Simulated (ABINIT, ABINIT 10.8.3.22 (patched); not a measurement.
# NbAgO3 (Pm-3m): G0W0 with ABINIT, start to end

Aim: the G0W0 gap of NbAgO3 (Pm-3m) on LDA, step by step.

Method: LDA and many-body steps on it, plane waves, in ABINIT 10.8.3.22 (patched build).

## 1. Starting point

It takes space group Pm-3m (No. 221, cubic). Conventional cell: a = 4.024 Å, b = 4.024 Å, c = 4.024 Å, α = 90.00°, β = 90.00°, γ = 90.00°. Nearest to Nb lie 6 O at 2.01 Å. Nearest to Ag lie 12 O at 2.85 Å. Nearest to O lie 2 Nb at 2.01 Å. Farther neighbours and most contacts between anions are not listed.

As a file:

```cif
data_structure
_symmetry_space_group_name_H-M 'Pm-3m'
_symmetry_Int_Tables_number 221
_cell_length_a 4.0240
_cell_length_b 4.0240
_cell_length_c 4.0240
_cell_angle_alpha 90.000
_cell_angle_beta 90.000
_cell_angle_gamma 90.000
_cell_volume 65.16
loop_
_atom_site_label
_atom_site_type_symbol
_atom_site_symmetry_multiplicity
_atom_site_Wyckoff_symbol
_atom_site_fract_x
_atom_site_fract_y
_atom_site_fract_z
_atom_site_occupancy
Nb1 Nb 1 a 0.00000 0.00000 0.00000 1
Ag1 Ag 1 b 0.50000 0.50000 0.50000 1
O1 O 3 d 0.50000 0.00000 0.00000 1
```

The cell and positions are those that the Materials Project relaxed with its own functionals (PBE, PBE+U or r2SCAN), kept fixed.

## 2. Ground state

This step: ABINIT 10.8.3.22 (patched build); DFT, LDA, plane waves, norm-conserving pseudopotentials.

The ground-state density comes first.

run.abi reads:

```
acell 3*1.0 Angstrom
rprim 
  4.023986000000 0.000000000000 0.000000000000
  0.000000000000 4.023986000000 0.000000000000
  0.000000000000 0.000000000000 4.023986000000
ntypat 3
znucl 41 47 8
natom 5
typat 1 2 3 3 3
xred 
  0.000000000000 0.000000000000 0.000000000000
  0.500000000000 0.500000000000 0.500000000000
  0.500000000000 0.000000000000 0.000000000000
  0.000000000000 0.500000000000 0.000000000000
  0.000000000000 0.000000000000 0.500000000000
pp_dirpath "pseudos"
pseudos "Nb.upf, Ag.upf, O.upf"
ecut 39
ngkpt 6 6 6
nshiftk 1
shiftk 0 0 0
kptopt 1
chksymbreak 0
nband 31
occopt 1
tolvrs 1e-10
nstep 60
prtwf 0
optforces 0
optstress 0
indata_prefix "in"
outdata_prefix "out"
tmpdata_prefix "tmp"
```

Command:

```sh
> abinit run.abi > log
```

Numbers of over 12 decimals in the logs are rounded to 6 here.

Output:

```text
.Version 10.8.3.22 of ABINIT. v10.8.2 released Aug 2026.

 Symmetries : space group Pm -3 m (#221); Bravais cP (primitive cubic)
================================================================================
 Values of the parameters that define the memory need of the present run
     intxc =       0    ionmov =       0      iscf =       7    lmnmax =       6
     lnmax =       6     mgfft =      45  mpssoang =       3    mqgrid =    3001
     natom =       5  nloc_mem =       1    nspden =       1   nspinor =       1
    nsppol =       1      nsym =      48    n1xccc =    2501    ntypat =       3
    occopt =       1   xclevel =       1
-    mband =          31        mffmem =           1         mkmem =          20
       mpw =        5141          nfft =       91125          nkpt =          20
================================================================================
  Rough estimation (10% accuracy) of disk space for files :
================================================================================

--------------------------------------------------------------------------------
------------- Echo of variables that govern the present computation ------------
--------------------------------------------------------------------------------
 -outvars: echo values of preprocessed input variables --------
            acell      1.8897261259E+00  1.8897261259E+00  1.8897261259E+00 Bohr

      chksymbreak           0
             ecut      3.90000000E+01 Hartree
-          fftalg         112

              ixc       -1012
              kpt      0.00000000E+00  0.00000000E+00  0.00000000E+00
                       1.66666667E-01  0.00000000E+00  0.00000000E+00
                       3.33333333E-01  0.00000000E+00  0.00000000E+00
                       5.00000000E-01  0.00000000E+00  0.00000000E+00
                       1.66666667E-01  1.66666667E-01  0.00000000E+00
                       3.33333333E-01  1.66666667E-01  0.00000000E+00
                       5.00000000E-01  1.66666667E-01  0.00000000E+00
                       3.33333333E-01  3.33333333E-01  0.00000000E+00
                       5.00000000E-01  3.33333333E-01  0.00000000E+00
   [... 9 further rows ...]
                       5.00000000E-01  5.00000000E-01  3.33333333E-01
                       5.00000000E-01  5.00000000E-01  5.00000000E-01
         kptrlatt        6    0    0      0    6    0      0    0    6
          kptrlen      4.56253888E+01
P           mkmem          20
            natom           5
            nband          31
            ngfft          45      45      45
             nkpt          20
            nstep          60
             nsym          48
           ntypat           3
              occ      2.000000  2.000000  2.000000  2.000000  2.000000  2.000000
                       2.000000  2.000000  2.000000  2.000000  2.000000  2.000000
                       2.000000  2.000000  2.000000  2.000000  2.000000  2.000000
                       2.000000  2.000000  2.000000  2.000000  2.000000  2.000000
                       2.000000  0.000000  0.000000  0.000000  0.000000  0.000000
                       0.000000
        optforces           0
        optstress           0
            prtwf           0
            rprim      4.0239860000E+00  0.0000000000E+00  0.0000000000E+00
[...]
spgroup         221

           tolvrs      1.00000000E-10

             xred      0.0000000000E+00  0.0000000000E+00  0.0000000000E+00
[...]
znucl       41.00000   47.00000    8.00000

================================================================================

 chkinp: Checking input parameters for consistency.

================================================================================
== DATASET  1 ==================================================================
-   mpi_nproc: 1, omp_nthreads: -1 (-1 if OMP is not activated)

--- !DatasetInfo
iteration_state: {dtset: 1, }
dimensions: {natom: 5, nkpt: 20, mband: 31, nsppol: 1, nspinor: 1, nspden: 1, mpw: 5141, }
cutoff_energies: {ecut:  39.0, pawecutdg:  -1.0, }
electrons: {nelect:   5.00000000E+01, charge:   0.00000000E+00, occopt:   1.00000000E+00, tsmear:   1.00000000E-02, }

 Real(R)+Recip(G) space primitive vectors, cartesian coordinates (Bohr,Bohr^-1):
 R(1)=  7.6042315  0.0000000  0.0000000  G(1)=  0.1315057  0.0000000  0.0000000
 R(2)=  0.0000000  7.6042315  0.0000000  G(2)=  0.0000000  0.1315057  0.0000000
 R(3)=  0.0000000  0.0000000  7.6042315  G(3)=  0.0000000  0.0000000  0.1315057
 Unit cell volume ucvol=  4.3970964E+02 bohr^3
 Angles (23,13,12)=  9.00000000E+01  9.00000000E+01  9.00000000E+01 degrees

 getcut: wavevector=  0.0000  0.0000  0.0000  ngfft=  45  45  45
         ecut(hartree)=     39.000   => boxcut(ratio)=   2.05826

--- Pseudopotential description ------------------------------------------------
- Nb Generated using ONCVPSP code by D. R. Hamann
- 41.00000  13.00000  180309                  znucl, zion, pspdat
12 -1012 2 -1 1640                            pspcod,pspxc,lmax,lloc,mmax
     nproj     2     2     2
  pspatm : epsatm=   15.61732872
         --- l  ekb(1:nproj) -->
[...]
pspatm: atomic psp has been read  and splines computed

- Ag Generated using ONCVPSP code by D. R. Hamann
- 47.00000  19.00000  180309                  znucl, zion, pspdat
12 -1012 2 -1 1484                            pspcod,pspxc,lmax,lloc,mmax
     nproj     2     2     2
  pspatm : epsatm=   27.75151743
         --- l  ekb(1:nproj) -->
[...]
pspatm: atomic psp has been read  and splines computed

- O Generated using ONCVPSP code by D. R. Hamann
-  8.00000   6.00000  201201                  znucl, zion, pspdat
12 -1012 2 -1 926                             pspcod,pspxc,lmax,lloc,mmax
     nproj     2     2     1
  pspatm : epsatm=    6.27558587
         --- l  ekb(1:nproj) -->
[...]
2   -1.033686
 pspatm: atomic psp has been read  and splines computed

   3.10978019E+03                                ecore*ucvol(ha*bohr**3)
--------------------------------------------------------------------------------

_setup2: Arith. and geom. avg. npw (full set) are    5112.764    5112.742

================================================================================

--- !BeginCycle
iteration_state: {dtset: 1, }
solver: {iscf: 7, nstep: 60, nline: 4, wfoptalg: 0, }
tolerances: {tolvrs: 1.00E-10, }

     iter   Etot(hartree)      deltaE(h)  residm     vres2
 ETOT  1  -265.97125285407    -2.660E+02 1.945E-01 2.693E+03
 ETOT  2  -262.75320684493     3.218E+00 7.180E-02 1.302E+04
 ETOT  3  -266.82880093602    -4.076E+00 2.713E-02 5.492E+02
 ETOT  4  -266.89221318789    -6.341E-02 4.125E-02 2.596E+02
 ETOT  5  -266.90266980823    -1.046E-02 2.274E-03 1.881E+02
 ETOT  6  -266.93848040897    -3.581E-02 3.170E-03 8.169E+00
 ETOT  7  -266.94079829122    -2.318E-03 6.980E-04 1.218E-01
 ETOT  8  -266.94076231891     3.597E-05 3.363E-04 2.705E-01
 ETOT  9  -266.94080905058    -4.673E-05 2.226E-04 4.209E-03
 ETOT 10  -266.94080966346    -6.129E-07 1.847E-04 6.937E-05
 ETOT 11  -266.94080968771    -2.425E-08 1.158E-04 1.345E-07
 ETOT 12  -266.94080968771     1.023E-12 9.114E-05 2.716E-07
 ETOT 13  -266.94080968777    -5.423E-11 5.667E-05 8.144E-10
 ETOT 14  -266.94080968777    -7.049E-12 4.442E-05 9.082E-13

 At SCF step   14       vres2   =  9.08E-13 < tolvrs=  1.00E-10 =>converged.

--- !ResultsGS
iteration_state: {dtset: 1, }
comment   : Summary of ground state results
lattice_vectors:
- [  7.6042315,   0.0000000,   0.0000000, ]
- [  0.0000000,   7.6042315,   0.0000000, ]
- [  0.0000000,   0.0000000,   7.6042315, ]
lattice_lengths: [   7.60423,    7.60423,    7.60423, ]
lattice_angles: [ 90.000,  90.000,  90.000, ] # degrees, (23, 13, 12)
lattice_volume:   4.3970964E+02
convergence: {deltae: -7.049E-12, res2:  9.082E-13, residm:  4.442E-05, diffor:  0.000E+00, }
etotal    :  -2.66940810E+02
entropy   :   0.00000000E+00
fermie    :   2.14156995E-01
cartesian_stress_tensor: null
pressure_GPa: null
xred      :
- [  0.0000E+00,   0.0000E+00,   0.0000E+00, Nb]
- [  5.0000E-01,   5.0000E-01,   5.0000E-01, Ag]
- [  5.0000E-01,   0.0000E+00,   0.0000E+00,  O]
- [  0.0000E+00,   5.0000E-01,   0.0000E+00,  O]
- [  0.0000E+00,   0.0000E+00,   5.0000E-01,  O]
cartesian_forces: null
force_length_stats: {min: null, max: null, mean: null, }

 Integrated electronic density in atomic spheres:
 ------------------------------------------------
 Atom  Sphere_radius  Integrated_density
[...]
================================================================================

 ----iterations are completed or convergence reached----

 Mean square residual over all n,k,spin=   12.099E-08; max=  44.418E-06
 reduced coordinates (array xred) for    5 atoms
       0.000000000000      0.000000000000      0.000000000000
       0.500000000000      0.500000000000      0.500000000000
       0.500000000000      0.000000000000      0.000000000000
       0.000000000000      0.500000000000      0.000000000000
       0.000000000000      0.000000000000      0.500000000000
 rms dE/dt=  0.0000E+00; max dE/dt=  0.0000E+00; dE/dt below (all hartree)
    1       0.000000000000      0.000000000000      0.000000000000
    2       0.000000000000      0.000000000000      0.000000000000
    3       0.000000000000      0.000000000000      0.000000000000
    4       0.000000000000      0.000000000000      0.000000000000
    5       0.000000000000      0.000000000000      0.000000000000

 cartesian coordinates (angstrom) at end:
    1      0.000000     0.000000     0.000000
    2      2.011993     2.011993     2.011993
    3      2.011993     0.000000     0.000000
    4      0.000000     2.011993     0.000000
    5      0.000000     0.000000     2.011993
 length scales=  1.889726125908  1.889726125908  1.889726125908 bohr
              =  1.000000000000  1.000000000000  1.000000000000 angstroms
 prteigrs : about to open file out_EIG
 Fermi (or HOMO) energy (hartree) =   0.21416   Average Vxc (hartree)=  -0.44038
 Eigenvalues (hartree) for nkpt=  20  k points:
 kpt#   1, nband= 31, wtk=  0.00463, kpt=  0.0000  0.0000  0.0000 (reduced coord)
  -3.05157   -1.81064   -1.71387   -1.71387   -1.71387   -0.93303   -0.93303   -0.93303
  -0.41798   -0.39664   -0.39664    0.10770    0.10770    0.10770    0.15233    0.15233
   0.15515    0.15515    0.15515    0.16501    0.16501    0.16501    0.17375    0.17375
   0.17375    0.26780    0.26780    0.26780    0.26939    0.39725    0.39725
 prteigrs : prtvol=0 or 1, do not print more k-points.

--- !EnergyTerms
iteration_state     : {dtset: 1, }
comment             : Components of total free energy in Hartree
kinetic             :  1.03861638310257E+02
hartree             :  6.19266877515894E+01
xc                  : -4.82323477290264E+01
Ewald energy        : -1.82498249002306E+02
psp_core            :  7.07234938100159E+00
local_psp           : -2.06635366149740E+02
non_local_psp       : -2.43552224954869E+00
total_energy        : -2.66940809687773E+02
total_energy_eV     : -7.26382947722889E+03
band_energy         : -2.43342393724161E+01

== END DATASET(S) ==============================================================
================================================================================

 -outvars: echo values of variables after computation  --------
           etotal     -2.6694080969E+02
            nband          31
             nkpt          20
          spgroup         221
 [... the other variables as echoed above ...]

 Calculation completed.
```

Wall time 2.6 min (1 MPI rank of Arm Neoverse V1, shared host); peak memory 0.11 GiB.

This step gave:

- total energy: -7263.8295 eV
- gap: 1.309 eV
- k of the valence top: 0.5, 0.5, 0
- k of the conduction bottom: 0.5, 0, 0
- least direct gap: 1.513 eV

The gap is indirect, with the least direct gap 0.20 eV higher.

[end of part 1 of 3]

[Paths, hosts, dates, memory and timing lines, banners, echoed tables and standing remarks are left out of the program output.]

[Logs are printed without paths, hosts, clocks, repeated set-up lines and the standing remarks that a program may print on its own settings, such as how far it seeks lower states.]

[Runs of the session that timed out or met a known fault of the program may be left out.]

[Hosts, paths, dates, database ids (printed as entryN), source tags and the programs' standing remarks are cut or masked in the printed files.]

[G0W0 gaps are taken among the corrected bands and points alone; a level outside them can change the order at an edge.]

[Where the unnamed code stands beside ABINIT at settings called matched, ABINIT's density can come from a denser mesh and the files from another edition; pairs whose starting gaps differed by over 0.03 eV were left out, so agreement reads better than it is.]
